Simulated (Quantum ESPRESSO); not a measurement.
# Monolayer T-PtS2: surface electronic structure, part 2 of 7

Aim: the bands that angle-resolved photoemission would see on monolayer T-PtS2, and the vacuum level. Spin–orbit coupling is left out of the bands unless a step names it.

Quantum ESPRESSO 7.5; DFT, PBEsol, plane waves, ultrasoft GBRV pseudopotentials, scalar-relativistic.

So far, gap on the k-mesh (eV): step 2 (the crystal that the slab is cut from: self-consistent run) 0.775.

### 3. The crystal that the slab is cut from: levels for the DOS

The levels for the density of states are solved on the fixed potential, without another SCF cycle.

The input, nscf.in:

```
&control
  calculation = 'nscf'
  prefix = 'pes'
  outdir = './tmp'
  pseudo_dir = './pp'
  verbosity = 'high'
/
&system
  ibrav = 0
  nat = 3
  ntyp = 2
  ecutwfc = 40.0
  ecutrho = 200.0
  occupations = 'smearing'
  nbnd = 26
  smearing = 'fd'
  degauss = 0.00147
/
&electrons
  conv_thr = 1.8e-08
  mixing_beta = 0.5
  electron_maxstep = 120
  diago_full_acc = .true.
/
ATOMIC_SPECIES
Pt 195.0840 pt_pbesol_v1.4.uspp.F.UPF
S 32.0600 s_pbesol_v1.4.uspp.F.UPF
CELL_PARAMETERS angstrom
 3.543200000 0.000000000 0.000000000
 -1.771600000 3.068501211 0.000000000
 0.000000000 0.000000000 5.038800000
ATOMIC_POSITIONS crystal
Pt 0.000000000 0.000000000 0.000000000
S 0.666666667 0.333333333 0.773000000
S 0.333333333 0.666666667 0.227000000
K_POINTS automatic
12 12 8 0 0 0
```

Run with:

```sh
OMP_NUM_THREADS=1 mpirun -n 4 pw.x -nk 4 -in nscf.in > nscf.out
```

Log:

```text
[banner, memory and clock lines left out]
Program PWSCF v.7.5 starts

          URL

     Atomic positions and unit cell read from directory:
     ./tmp/pes.save/

     Message from routine setup:
     using ibrav=0 with symmetry is DISCOURAGED, use correct ibrav instead

     G-vector sticks info

     bravais-lattice index     =            0
     lattice parameter (alat)  =       6.6957  a.u.
     unit-cell volume          =     369.6968 (a.u.)^3
     number of atoms/cell      =            3
     number of atomic types    =            2
     number of electrons       =        28.00
     number of Kohn-Sham states=           26
     kinetic-energy cutoff     =      40.0000  Ry
     charge density cutoff     =     200.0000  Ry
     Exchange-correlation= SLA  PW   PSX  PSC
                           (   1   4  10   8   0   0   0)

     celldm(1)=   6.695678  celldm(2)=   0.000000  celldm(3)=   0.000000
     celldm(4)=   0.000000  celldm(5)=   0.000000  celldm(6)=   0.000000

     crystal axes: (cart. coord. in units of alat)
               a(1) = (   1.000000   0.000000   0.000000 )
               a(2) = (  -0.500000   0.866025   0.000000 )
               a(3) = (   0.000000   0.000000   1.422104 )

     reciprocal axes: (cart. coord. in units 2 pi/alat)
               b(1) = (  1.000000  0.577350 -0.000000 )
               b(2) = (  0.000000  1.154701  0.000000 )
               b(3) = (  0.000000 -0.000000  0.703183 )

     PseudoPot. # 1 for Pt read from file:
     ./pp/pt_pbesol_v1.4.uspp.F.UPF
     Pseudo is Ultrasoft + core correction, Zval = 16.0
     Generated by new atomic code, or converted to UPF format
     Using radial grid of  985 points,  6 beta functions with:
                l(1) =   0
                l(2) =   0
                l(3) =   1
                l(4) =   1
                l(5) =   2
                l(6) =   2
     Q(r) pseudized with  8 coefficients,  rinner =    1.300   1.300   1.300
                                                       1.300   1.300

     PseudoPot. # 2 for S  read from file:
     ./pp/s_pbesol_v1.4.uspp.F.UPF
     Pseudo is Ultrasoft + core correction, Zval =  6.0
     Generated by new atomic code, or converted to UPF format
     Using radial grid of  907 points,  6 beta functions with:
                l(1) =   0
                l(2) =   0
                l(3) =   1
                l(4) =   1
                l(5) =   2
                l(6) =   2
     Q(r) pseudized with  8 coefficients,  rinner =    1.300   1.300   1.300
                                                       1.300   1.300

     atomic species   valence    mass     pseudopotential
     Pt               16.00   195.08400     Pt( 1.00)
     S                 6.00    32.06000     S ( 1.00)

     12 Sym. Ops., with inversion, found

                                    s                        frac. trans.

      isym =  1     identity

 cryst.   s( 1) = (     1          0          0      )
                  (     0          1          0      )
                  (     0          0          1      )

 cart.    s( 1) = (  1.0000000 -0.0000000  0.0000000 )
                  (  0.0000000  1.0000000  0.0000000 )
                  (  0.0000000  0.0000000  1.0000000 )

      isym =  2     180 deg rotation - cart. axis [1,0,0]

 cryst.   s( 2) = (     1          0          0      )
                  (    -1         -1          0      )
                  (     0          0         -1      )

 cart.    s( 2) = (  1.0000000 -0.0000000  0.0000000 )
                  (  0.0000000 -1.0000000  0.0000000 )
                  (  0.0000000  0.0000000 -1.0000000 )

      isym =  3     120 deg rotation - cryst. axis [0,0,1]

 cryst.   s( 3) = (     0          1          0      )
                  (    -1         -1          0      )
                  (     0          0          1      )

 cart.    s( 3) = ( -0.5000000 -0.8660254  0.0000000 )
                  (  0.8660254 -0.5000000  0.0000000 )
                  (  0.0000000  0.0000000  1.0000000 )

      isym =  4     120 deg rotation - cryst. axis [0,0,-1]

 cryst.   s( 4) = (    -1         -1          0      )
                  (     1          0          0      )
                  (     0          0          1      )

 cart.    s( 4) = ( -0.5000000  0.8660254  0.0000000 )
                  ( -0.8660254 -0.5000000  0.0000000 )
                  (  0.0000000  0.0000000  1.0000000 )

      isym =  5     180 deg rotation - cryst. axis [0,1,0]

 cryst.   s( 5) = (    -1         -1          0      )
[...]
cart.    s( 5) = ( -0.5000000 -0.8660254  0.0000000 )
[...]
isym =  6     180 deg rotation - cryst. axis [1,1,0]

 cryst.   s( 6) = (     0          1          0      )
[...]
cart.    s( 6) = ( -0.5000000  0.8660254  0.0000000 )
[...]
isym =  7     inversion

 cryst.   s( 7) = (    -1          0          0      )
[...]
cart.    s( 7) = ( -1.0000000  0.0000000  0.0000000 )
[...]
isym =  8     inv. 180 deg rotation - cart. axis [1,0,0]

 cryst.   s( 8) = (    -1          0          0      )
[...]
cart.    s( 8) = ( -1.0000000  0.0000000  0.0000000 )
[...]
isym =  9     inv. 120 deg rotation - cryst. axis [0,0,1]

 cryst.   s( 9) = (     0         -1          0      )
[...]
cart.    s( 9) = (  0.5000000  0.8660254  0.0000000 )
[...]
isym = 10     inv. 120 deg rotation - cryst. axis [0,0,-1]

 cryst.   s(10) = (     1          1          0      )
[...]
cart.    s(10) = (  0.5000000 -0.8660254  0.0000000 )
[...]
isym = 11     inv. 180 deg rotation - cryst. axis [0,1,0]

 cryst.   s(11) = (     1          1          0      )
                  (     0         -1          0      )
                  (     0          0          1      )

 cart.    s(11) = (  0.5000000  0.8660254  0.0000000 )
                  (  0.8660254 -0.5000000  0.0000000 )
                  (  0.0000000  0.0000000  1.0000000 )

      isym = 12     inv. 180 deg rotation - cryst. axis [1,1,0]

 cryst.   s(12) = (     0         -1          0      )
                  (    -1          0          0      )
                  (     0          0          1      )

 cart.    s(12) = (  0.5000000 -0.8660254  0.0000000 )
                  ( -0.8660254 -0.5000000  0.0000000 )
                  (  0.0000000  0.0000000  1.0000000 )

   Cartesian axes

     site n.     atom                  positions (alat units)
         1        Pt     tau(   1) = (   0.0000000   0.0000000   0.0000000  )
[...]
23.7712  24.5799

     occupation numbers
[...]
0.0000   0.0000

          k = 0.0000 0.0962 0.0879 (  1586 PWs)   bands (ev):

[...]
24.4630  24.8785

     occupation numbers
[...]
0.0000   0.0000

          k = 0.0000 0.0962 0.1758 (  1583 PWs)   bands (ev):

[...]
occupation numbers
[...]
k = 0.0000 0.0962 0.2637 (  1577 PWs)   bands (ev):

[...]
occupation numbers
[...]
k = 0.0000 0.0962-0.3516 (  1580 PWs)   bands (ev):

[...]
occupation numbers
[...]
k = 0.0000 0.1925 0.0000 (  1590 PWs)   bands (ev):

[...]
occupation numbers
[...]
k = 0.0000 0.1925 0.0879 (  1583 PWs)   bands (ev):

[...]
occupation numbers
[...]
k = 0.0000 0.1925 0.1758 (  1576 PWs)   bands (ev):

[...]
occupation numbers
[...]
k = 0.0000 0.1925 0.2637 (  1581 PWs)   bands (ev):

[...]
occupation numbers
[...]
k = 0.0000 0.1925-0.3516 (  1578 PWs)   bands (ev):

[...]
occupation numbers
[...]
k = 0.0000 0.2887 0.0000 (  1574 PWs)   bands (ev):

[...]
occupation numbers
[...]
k = 0.0000 0.2887 0.0879 (  1577 PWs)   bands (ev):

[...]
k = 0.0000 0.2887 0.1758 (  1582 PWs)   bands (ev):

[...]
k = 0.0000 0.2887 0.2637 (  1571 PWs)   bands (ev):

[...]
k = 0.0000 0.2887-0.3516 (  1570 PWs)   bands (ev):

[...]
k = 0.0000 0.3849-0.3516 (  1562 PWs)   bands (ev):

[...]
k = 0.0000 0.4811-0.3516 (  1574 PWs)   bands (ev):

[...]
k = 0.0000-0.5774 0.0000 (  1602 PWs)   bands (ev):

[...]
k = 0.0000-0.5774 0.0879 (  1592 PWs)   bands (ev):

[...]
k = 0.0000-0.5774 0.1758 (  1578 PWs)   bands (ev):

[...]
k = 0.0000-0.5774 0.2637 (  1576 PWs)   bands (ev):

[...]
k = 0.0000-0.5774-0.3516 (  1580 PWs)   bands (ev):

[...]
k = 0.0833 0.1443-0.3516 (  1586 PWs)   bands (ev):

[...]
k = 0.0833 0.2406-0.3516 (  1578 PWs)   bands (ev):

[...]
k = 0.0833 0.3368-0.3516 (  1574 PWs)   bands (ev):

[...]
k = 0.0833 0.4330-0.3516 (  1580 PWs)   bands (ev):

[...]
k = 0.0833 0.5292-0.3516 (  1580 PWs)   bands (ev):

[...]
k = 0.1667 0.2887-0.3516 (  1578 PWs)   bands (ev):

[...]
k = 0.1667 0.3849-0.3516 (  1576 PWs)   bands (ev):

[...]
k = 0.1667 0.4811-0.3516 (  1580 PWs)   bands (ev):

[...]
k = 0.1667 0.5774-0.3516 (  1582 PWs)   bands (ev):

[...]
k = 0.2500 0.4330-0.3516 (  1580 PWs)   bands (ev):

[...]
k = 0.2500 0.5292 0.0000 (  1572 PWs)   bands (ev):

[...]
k = 0.2500 0.5292 0.0879 (  1579 PWs)   bands (ev):

[...]
k = 0.2500 0.5292 0.1758 (  1581 PWs)   bands (ev):

[...]
k = 0.2500 0.5292 0.2637 (  1581 PWs)   bands (ev):

[...]
k = 0.3333 0.5774 0.0000 (  1587 PWs)   bands (ev):

[...]
k = 0.3333 0.5774 0.0879 (  1584 PWs)   bands (ev):

[...]
k = 0.3333 0.5774 0.1758 (  1572 PWs)   bands (ev):

[...]
k = 0.3333 0.5774 0.2637 (  1581 PWs)   bands (ev):

[...]
k = 0.0000 0.2887-0.1758 (  1582 PWs)   bands (ev):

[...]
k = 0.0000 0.2887-0.2637 (  1571 PWs)   bands (ev):

[...]
k = 0.0000 0.3849-0.0879 (  1585 PWs)   bands (ev):

[...]
k = 0.0000 0.3849-0.1758 (  1587 PWs)   bands (ev):

[...]
k = 0.0000 0.3849-0.2637 (  1573 PWs)   bands (ev):

[...]
k = 0.0000 0.4811-0.0879 (  1583 PWs)   bands (ev):

[...]
k = 0.0000 0.4811-0.1758 (  1578 PWs)   bands (ev):

[...]
k = 0.0000 0.4811-0.2637 (  1573 PWs)   bands (ev):

[...]
k =-0.0833 0.2406-0.0879 (  1581 PWs)   bands (ev):

[...]
k =-0.0833 0.2406-0.1758 (  1579 PWs)   bands (ev):

[...]
k =-0.0833 0.2406-0.2637 (  1579 PWs)   bands (ev):

[...]
k =-0.0833 0.3368-0.0879 (  1578 PWs)   bands (ev):

[...]
k =-0.0833 0.3368-0.1758 (  1581 PWs)   bands (ev):

[...]
k =-0.0833 0.3368-0.2637 (  1576 PWs)   bands (ev):

[...]
k =-0.0833 0.4330-0.0879 (  1582 PWs)   bands (ev):

[...]
k =-0.0833 0.4330-0.1758 (  1581 PWs)   bands (ev):

[...]
k =-0.0833 0.4330-0.2637 (  1572 PWs)   bands (ev):

[...]
k =-0.0833 0.5292-0.0879 (  1585 PWs)   bands (ev):

[...]
k =-0.0833 0.5292-0.1758 (  1582 PWs)   bands (ev):

[...]
k =-0.0833 0.5292-0.2637 (  1577 PWs)   bands (ev):

[...]
k =-0.1667 0.3849-0.0879 (  1580 PWs)   bands (ev):

[...]
k =-0.1667 0.3849-0.1758 (  1576 PWs)   bands (ev):

[...]
occupation numbers
[...]
k =-0.1667 0.3849-0.2637 (  1577 PWs)   bands (ev):

[...]
occupation numbers
[...]
k =-0.1667 0.4811-0.0879 (  1577 PWs)   bands (ev):

[...]
occupation numbers
[...]
k =-0.1667 0.4811-0.1758 (  1579 PWs)   bands (ev):

[...]
occupation numbers
[...]
k =-0.1667 0.4811-0.2637 (  1579 PWs)   bands (ev):

[...]
24.6200  26.0522

     occupation numbers
[...]
0.0000   0.0000

          k =-0.2500 0.5292-0.0879 (  1579 PWs)   bands (ev):

[...]
25.2814  26.0988

     occupation numbers
[...]
0.0000   0.0000

          k =-0.2500 0.5292-0.1758 (  1581 PWs)   bands (ev):

[...]
24.6770  25.6841

     occupation numbers
[...]
1.0000   1.0000   1.0000   1.0000   1.0000   1.0000   0.0000   0.0000
     0.0000   0.0000   0.0000   0.0000   0.0000   0.0000   0.0000   0.0000
     0.0000   0.0000

          k =-0.2500 0.5292-0.2637 (  1581 PWs)   bands (ev):

   -43.2441 -43.2374 -43.0487  -2.6681  -2.6086   3.5716   4.1113   4.6782
     5.9603   6.2200   7.1485   7.3822   8.7109   8.9492  12.4112  12.9295
    17.1723  17.9791  19.0479  19.3364  20.4895  21.2411  21.6534  22.8625
    24.4948  25.1110

     occupation numbers
     1.0000   1.0000   1.0000   1.0000   1.0000   1.0000   1.0000   1.0000
     1.0000   1.0000   1.0000   1.0000   1.0000   1.0000   0.0000   0.0000
     0.0000   0.0000   0.0000   0.0000   0.0000   0.0000   0.0000   0.0000
     0.0000   0.0000

     the Fermi energy is    11.0918 ev
     (compare with:    11.0920 eV, computed in scf)

     XML data file, pseudopotentials, collected wavefunctions

                                        0.00s GPU  (    1781 calls)
```

It took 12 s on 4 MPI ranks of Intel Xeon 6975P-C (Granite Rapids), shared host; 48 s of CPU time.

[end of part 2 of 7]

[Logs are printed without paths, hosts, clocks, repeated set-up lines and the standing remarks that a program may print on its own settings, such as how far it seeks lower states.]

[Hosts, paths, dates, database ids (printed as entryN), source tags and the programs' standing remarks are cut or masked in the printed files.]

[Maps of the electrostatic potential energy from the unnamed code leave out the sawtooth potential of an applied field or a dipole correction, so their vacuum need not be flat; work functions include it.]
